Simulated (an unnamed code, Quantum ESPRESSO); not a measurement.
**SrTiO3 (001), cubic perovskite: biaxial strain and the free axis**

A thin film takes the in-plane lattice of its substrate and is free along the normal. How do the free axis and the stress follow the misfit? The strained cell has c along the film normal; unstrained it is a = 3.8913 Å, b = 3.8913 Å, c = 3.8913 Å, α = 90.00°, β = 90.00°, γ = 90.00°, with 5 atoms. The symmetry of the cell is held, so distortions that would lower it, which this phase may prefer, aren't tested.

Calculated with the unnamed code, PBEsol, PAW files of the set soft_1, cutoff 600 eV, Fermi–Dirac smearing 0.02 eV, k-mesh 7×7×7, no spin polarisation, no spin-orbit coupling.

Relaxed positions at 0 %:

```csv
atom,x,y,z
Sr,0.0000,0.0000,0.0000
Ti,0.5000,0.5000,0.5000
O,0.5000,0.5000,0.0000
O,0.5000,0.0000,0.5000
O,0.0000,0.5000,0.5000
```

```csv
ε∥ (%),a (Å),c (Å),ε⊥ (%),"σ (GPa, tension positive)"
−3,3.7746,3.9671,1.946,−13.94
−2,3.8135,3.9404,1.262,−8.78
−1,3.8524,3.9150,0.608,−4.16
0,3.8913,3.8913,0.000,0.00
1,3.9303,3.8691,−0.573,3.72
3,4.0081,3.8287,−1.609,10.07
```

**Question.** A film of this kind shows the reflection with d = c/4 at 2θ = 106.392° (Cu Kα1, λ = 1.5406 Å). What are its in-plane strain and stress?

Least squares with y = y0 + y1 ε + y2 ε² (ε in %) gives ε⊥ = 0.000 + (−0.5925) ε + (0.0188) ε² and σ = 0.01 + (3.990) ε + (−0.215) ε² GPa. The linear terms put the ratio of free to applied strain at −0.593 and the biaxial modulus at 399 GPa.

Bragg's law gives c = 4λ/(2 sin θ) = 3.8482 Å, so ε⊥ = −1.109 %. Solving the quadratic for the root near zero gives ε∥ = 2.00 % and σ = 7.12 GPa. The run was made at +2 % and its stress is 7.07 GPa.

For a cubic crystal strained in (001), ε⊥/ε∥ = −R with R = 2C12/C11, the modulus is C11 + C12 − 2C12²/C11 = C11(1 + R/2 − R²/2), so C11 = 356 GPa and C12 = 105 GPa. Measured: C11 = 322 and C12 = 104 GPa (arxiv:2303.03473), a ratio of 0.646.

The negative ε² term means that the crystal stiffens in compression and softens in tension.

The same fit over all rows at other levels or in other programs gives the strain ratio = −0.591 with PBEsol (Quantum ESPRESSO, GBRV) and −0.590 with PBEsol (Quantum ESPRESSO, PseudoDojo).

Measured cost of this study's runs, whether or not they are used above (PBEsol, SrTiO3, 5 atoms, k-mesh 7×7×7), on shared hosts:

| program | run | cutoff | hardware | runs | wall time |
| --- | --- | --- | --- | --- | --- |
| unnamed code | cell relaxation | 600 eV | 3 threads of Intel Xeon at 2.80GHz (Skylake/Cascade Lake) | 1 | 8 s |
| unnamed code | cell relaxation and bands | 600 eV | 3 threads of Intel Xeon at 2.80GHz (Skylake/Cascade Lake) | 7 | 10 to 20 s each |

[Logs are printed without paths, hosts, clocks, repeated set-up lines and the standing remarks that a program may print on its own settings, such as how far it seeks lower states.]

[This study's Quantum ESPRESSO runs used version 7.5.]
